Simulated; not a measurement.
# From LDA to G0W0: ZnGeN2 (Pna2_1), part 3 of 3

How far does one-shot GW move the LDA gap of ZnGeN2 (Pna2_1)?

LDA, then G0W0 on it, plane waves, PAW. Known limits of the many-body steps: finite bands, screening cutoff and k mesh; no spin-orbit coupling in G0W0; d shells not analysed.

So far. Step 2 (Bands along the symmetry lines): Over mesh and path the gap is 1.838 eV, direct, at k = Γ. Step 3 (One-shot GW): Over 13 of 18 irreducible mesh points the G0W0 gap is 3.056 eV, direct, at k = Γ. The LDA gap of this run on the mesh is 1.837 eV. The two states that bound the G0W0 gap lie that far apart at the start, so the correction of the gap is 3.056 − 1.837 = +1.219 eV. The start of this run differs from the step before in mesh (4×4×4 and 4×2×4).

In doubt: masses and optical values from hybrid runs of this build are listed as unsure (in some of the runs), which bears on the screening that GW takes from such a start.

### 4. Spin-orbit coupling

This run has two-component orbitals with spin-orbit coupling.

This step: DFT, LDA with spin-orbit coupling, plane waves, PAW; PAW set soft_1.

File input.yaml:

```yaml
crystal:
  lattice:
    - [5.454, 0.0, 0.0]
    - [0.0, 6.441, 0.0]
    - [0.0, 0.0, 5.194]
  atoms:
    - { symbol: Zn, position: [0.0843486068, 0.6248769667, -0.0005275035] }
    - { symbol: Zn, position: [0.9156513932, 0.3751230333, 0.4994724965] }
    - { symbol: Zn, position: [0.4156513932, 0.1248769667, 0.4994724965] }
    - { symbol: Zn, position: [0.5843486068, 0.8751230333, -0.0005275035] }
    - { symbol: Ge, position: [0.0770975227, 0.1254331051, -0.0002109322] }
    - { symbol: Ge, position: [0.9229024773, 0.8745668949, 0.4997890678] }
    - { symbol: Ge, position: [0.4229024773, 0.6254331051, 0.4997890678] }
    - { symbol: Ge, position: [0.5770975227, 0.3745668949, -0.0002109322] }
    - { symbol: "N", position: [0.0667369332, 0.1109544762, 0.3597355491] }
    - { symbol: "N", position: [0.9332630668, 0.8890455238, 0.8597355491] }
    - { symbol: "N", position: [0.4332630668, 0.6109544762, 0.8597355491] }
    - { symbol: "N", position: [0.5667369332, 0.3890455238, 0.3597355491] }
    - { symbol: "N", position: [0.0967660613, 0.6393794508, 0.3910028866] }
    - { symbol: "N", position: [0.9032339387, 0.3606205492, 0.8910028866] }
    - { symbol: "N", position: [0.4032339387, 0.1393794508, 0.8910028866] }
    - { symbol: "N", position: [0.5967660613, 0.8606205492, 0.3910028866] }
kpoints:
  mp_grid: { grid: [4, 4, 4] }
  band_path:
    path:
      - [0.0, 0.0, 0.0]
      - [0.5, 0.0, 0.0]
      - [0.5, 0.5, 0.0]
      - [0.0, 0.5, 0.0]
      - [0.0, 0.0, 0.5]
      - [0.5, 0.0, 0.5]
      - [0.5, 0.5, 0.5]
      - [0.0, 0.5, 0.5]
    npoints: 1
hamiltonian:
  xc: lda
  pseudopotentials: { kind: paw_fr, paw: { folder: soft_1 }, xc_functional: pbe }
scf:
  occupations: { method: fixed }
  n_extra_bands: 18
magnetization:
  noncollinear: true
  spin_orbit: true
output:
  eigenvalues: true
```

Run with:

```sh
dft run input.yaml --threads 3 --pin off --max-ram 92160MiB --backend cuda --events-out ev --progress --plain --runs-dir out --devices 1 --max-vram 13GiB
```

Numbers of over 12 decimals in the logs are rounded to 6 here.

Log:

```text
[...]
GPUs: using 1 of 1 available (devices: 1).
[...]
non-collinear run that drives no moment, with spin-orbit: no starting moment large enough to seed its density (crystal.atoms[].spin), no starting occupations that ask for one, no magnetisation constraint and no magnetic field, so the semilocal B_xc is pinned to zero
[...]
GPU FFT provider: cuFFT
GPU libraries: cuBLAS 13.8.2, cuFFT 12.4.0, cuSOLVER 12.3.4
Crystal: 16 atoms, lattice volume = 182.461 Å³
Basis set: ecut = 420 eV, 3603 PW (Γ)
Bands: 162, of which v1, the nominal top of the filled ones, is band 144 counted from 1 (143 counted from 0)
Symmetry: 4 space group operations + 4 with time reversal
[...]
k-points: 27 of 64 (time reversal used)
Projection manifold: j_resolved (fully-relativistic pseudo-atomic orbitals)
[...]
GPU buffer pool allocated for 64800 grid points (all kernels)
[...]
SCF iter   1: F=—  HF=-32849.531832 eV  |F-HF|=—  |Δ(HF+E_count)|=         —  Δρ=9.71e-2  dr2=1.64e1  dr2_m=0.00e0 (ungated)  ethr=3.10e-3  |M|=0.00e0 ∫|m|=0.00e0 μB  |m|>n=0.0e0 m-floor=0.0e0 τ_xc=0.0e0  β_m=0.30  ⟨swp⟩=5.0  Hψ=19920  notcnv=0  defer=340
[...]
spin=Noncollinear: Resta preconditioning applied to the charge; magnetization (m_x, m_y, m_z) channels mix plain (no charge-response kernel on spin).
SCF iter   2: F=—  HF=-32846.041231 eV  |F-HF|=—  |Δ(HF+E_count)|=    3.49e0  Δρ=5.36e-2  dr2=4.82e0  dr2_m=0.00e0 (ungated)  ethr=3.10e-3  |M|=0.00e0 ∫|m|=0.00e0 μB  |m|>n=0.0e0 m-floor=0.0e0 τ_xc=0.0e0  β_m=0.45  ⟨swp⟩=2.0  Hψ=7812  notcnv=0  defer=338
[...]
SCF iter  10: F=-32844.645215 eV  HF=-32844.645215 eV  |F-HF|=2.33e-8  |Δ(HF+E_count)|=   3.84e-7  Δρ=7.30e-6  dr2=6.77e-8  dr2_m=0.00e0 (ungated)  ethr=6.94e-11  |M|=0.00e0 ∫|m|=0.00e0 μB  |m|>n=0.0e0 m-floor=0.0e0 τ_xc=0.0e0  ⟨swp⟩=12.6  Hψ=20004  notcnv=0
SCF 1 converged in 10 iterations: F = -32844.645215 eV  dr2 = 6.77e-8
[...]
SCF converged after 10 iterations
Magnetization: |M| = 0.0000 μB,  M = (+0.0000, +0.0000, +0.0000) μB
Absolute magnetization: 0.0000 μB (∫|m|)
  site 0: m = (+0.0000, +0.0000, +0.0000) μB, |m| = 0.0000 μB  (R = 0.84 Å)
  site 1: m = (+0.0000, +0.0000, +0.0000) μB, |m| = 0.0000 μB  (R = 0.84 Å)
  site 2: m = (+0.0000, +0.0000, +0.0000) μB, |m| = 0.0000 μB  (R = 0.84 Å)
  site 3: m = (+0.0000, +0.0000, +0.0000) μB, |m| = 0.0000 μB  (R = 0.84 Å)
  site 4: m = (+0.0000, +0.0000, +0.0000) μB, |m| = 0.0000 μB  (R = 0.77 Å)
  site 5: m = (+0.0000, +0.0000, +0.0000) μB, |m| = 0.0000 μB  (R = 0.77 Å)
  site 6: m = (+0.0000, +0.0000, +0.0000) μB, |m| = 0.0000 μB  (R = 0.77 Å)
  site 7: m = (+0.0000, +0.0000, +0.0000) μB, |m| = 0.0000 μB  (R = 0.77 Å)
[...]
site 12: m = (+0.0000, +0.0000, +0.0000) μB, |m| = 0.0000 μB  (R = 0.77 Å)
  site 13: m = (+0.0000, +0.0000, +0.0000) μB, |m| = 0.0000 μB  (R = 0.77 Å)
  site 14: m = (+0.0000, +0.0000, +0.0000) μB, |m| = 0.0000 μB  (R = 0.77 Å)
  site 15: m = (+0.0000, +0.0000, +0.0000) μB, |m| = 0.0000 μB  (R = 0.77 Å)
Free energy (F): -32844.645215 eV
[...]
Internal energy: -32844.645215 eV  (E = F + TS)
E sigma→0 (E₀):  -32844.645215 eV
Fermi energy:    9.335174 eV
[...]
--- Band table (eV; the first three rows and the last of 27) ---
  k-point 0: bands = [... 140 lower, 9.2649, 9.2649, 9.3352, 9.3352, 11.1726, 11.1726, 13.4373, 13.4373, ... 14 higher]
  k-point 1: bands = [... 140 lower, 9.1212, 9.1212, 9.2113, 9.2113, 12.2859, 12.2859, 13.3607, 13.3607, ... 14 higher]
  k-point 2: bands = [... 140 lower, 8.9621, 8.9621, 8.9621, 8.9621, 13.2536, 13.2536, 13.2536, 13.2536, ... 14 higher]
  k-point 26: bands = [... 140 lower, 8.4961, 8.4961, 8.4961, 8.4961, 14.0914, 14.0914, 14.0914, 14.0914, ... 14 higher]
```

Elapsed: 19 s, on 1 × NVIDIA H100 80GB HBM3 (shared by 6 runs) with 3 threads of AMD EPYC 7R13 (Zen 3), shared host; peak memory 1.2 GiB.

This step gave:

```
gap                  : 1.837 eV
valence top at       : Γ
conduction bottom at : Γ
least direct gap     : 1.837 eV
```

Over mesh and listed points the gap is 1.837 eV, direct, at k = Γ. LDA+SOC against LDA: 1.837 − 1.838 = −0.001 eV, with the same mesh, set of files (read in its fully relativistic form for the spin-orbit run) and cutoff, and both edges at the same k points. The spin-orbit run sees mesh and listed points alone, so its gap is an upper bound: the coupling can move an edge off these points, the more so as this crystal has no centre of inversion, and the change over the zone, its sign included where it is small, is not known.

### 5. Side by side

Each gap is the least one over the points named; times are wall times on shared hosts, not benchmarks. A G0W0 time includes the run's own self-consistent start. Runs with listed points see these and the mesh alone, so an edge that moves elsewhere is missed. Rows marked * are further runs, not shown as steps, whose inputs differ from the G0W0 step on the same start in the columns given; solver thresholds can differ too.

```
    level   mesh       files, cutoff     bands summed, screening                            points  gap (eV)  valence top  conduction bottom  least direct gap (eV)     time
      LDA  4×4×4  soft_1 PAW, 420 eV                           -                     mesh and path     1.838            Γ                  Γ                  1.838     19 s
  LDA+SOC  4×4×4  soft_1 PAW, 420 eV                           -            mesh and listed points     1.837            Γ                  Γ                  1.837     19 s
G0W0@LDA*  4×2×4  soft_1 PAW, 420 eV                  236, 54 eV  13 of 18 irreducible mesh points     3.007            Γ                  Γ                  3.007     24 s
G0W0@LDA*  4×2×4  soft_1 PAW, 420 eV                 537, 108 eV  13 of 18 irreducible mesh points     3.068            Γ                  Γ                  3.068     42 s
 G0W0@LDA  4×2×4  soft_1 PAW, 420 eV                1072, 180 eV  13 of 18 irreducible mesh points     3.056            Γ                  Γ                  3.056  3.5 min
G0W0@LDA*  2×2×2  soft_1 PAW, 420 eV                 537, 108 eV     all 8 irreducible mesh points     2.990            Γ                  Γ                  2.990     12 s
G0W0@LDA*  4×2×4  soft_1 PAW, 420 eV  1072, 180 eV, plasmon pole  13 of 18 irreducible mesh points     3.043            Γ                  Γ                  3.043  3.7 min
```

### 6. Results

| Property | Result |
| --- | --- |
| LDA gap over mesh and path | 1.838 eV, direct, at k = Γ |
| G0W0@LDA gap over 13 of 18 irreducible mesh points | 3.056 eV, direct, at k = Γ |
| LDA+SOC gap over mesh and listed points | 1.837 eV |
| GW settings | 4×2×4 mesh, 1000 empty bands, screening to 180 eV, PAW set soft_1 files |
| known limits | finite bands, screening cutoff and k mesh; no spin-orbit coupling in G0W0; d shells not analysed |

In words: Over 13 of 18 irreducible mesh points the G0W0 gap is 3.056 eV, direct, at k = Γ. The LDA gap of this run on the mesh is 1.837 eV. The two states that bound the G0W0 gap lie that far apart at the start, so the correction of the gap is 3.056 − 1.837 = +1.219 eV. The valence state moves by 8.745 − 9.339 = −0.594 eV and the conduction state by 11.802 − 11.176 = +0.626 eV, on the run's own scale; with 236 bands the edge states move by −0.078 and +1.093 eV, so the split between the edges depends on the bands and cutoff. Both edges that LDA shows over mesh and path lie at k points where levels were corrected. Levels at other points were not corrected, so a lower G0W0 gap elsewhere in the zone is not ruled out. From 236 bands and 54 eV to 1072 bands and 180 eV the gap moves by 3.056 − 3.007 = +0.049 eV (rung by rung 3.007, 3.068, 3.056 eV); bands and screening cutoff rise together, so their parts are not told apart. The gap turns back along the series (3.007, 3.068, 3.056 eV), so no line is drawn and the limit is not known. With the 2×2×2 mesh in place of the 4×2×4 mesh and all else as in the G0W0@LDA row with 537 bands, the gap differs by 2.990 − 3.068 = −0.078 eV, and that of the start by 1.833 − 1.837 = −0.004 eV. With the plasmon pole model in place of the contour deformation model and all else as in the G0W0@LDA row with 1072 bands, the gap differs by 3.043 − 3.056 = −0.013 eV. G0W0 on other starts in this series, not shown as steps and not all at these settings: 3.630 eV on HSE06 (4×2×4, soft_1 PAW, 1072 bands, 180 eV). LDA+SOC against LDA: 1.837 − 1.838 = −0.001 eV, with the same mesh, set of files (read in its fully relativistic form for the spin-orbit run) and cutoff, and both edges at the same k points. The spin-orbit run sees mesh and listed points alone, so its gap is an upper bound: the coupling can move an edge off these points, the more so as this crystal has no centre of inversion, and the change over the zone, its sign included where it is small, is not known. What spin-orbit coupling does to the G0W0 levels was not computed, so no sum with the G0W0 gap is formed. The G0W0 runs are scalar-relativistic. One-shot GW is known to converge slowly in bands for compounds with shallow d shells. The cell holds Zn; the filling of the d shell and its place against the gap were not analysed here. G0W0@LDA runs of this series with other atomic data on the same mesh, not shown as steps, give 3.084 eV (hard PAW, 870 eV, 1571 bands, screening to 234 eV); where bands and cutoffs differ too, the part of the files is not isolated.

[Paths, hosts, dates, memory and timing lines, banners, echoed tables and standing remarks are left out of the program output.]

[Logs are printed without paths, hosts, clocks, repeated set-up lines and the standing remarks that a program may print on its own settings, such as how far it seeks lower states.]

[Runs of the session that timed out or met a known fault of the program may be left out.]

[Cells called generated may have been cut or substituted from an entry of the Crystallography Open Database or the Materials Project.]

[Hosts, paths, dates, database ids (printed as entryN), source tags and the programs' standing remarks are cut or masked in the printed files.]

[Where an RPA ε∞ is given, it is that of the G0W0 mesh and is not shown converged in it. Names of k-points follow the symmetry that the program found, which can be lower than the space group named. Band edges on a path are those of the sampled points; other points can move an edge, and change direct to indirect where valleys lie close.]

[Hybrid gaps are those of their k-mesh and are not shown converged in it.]
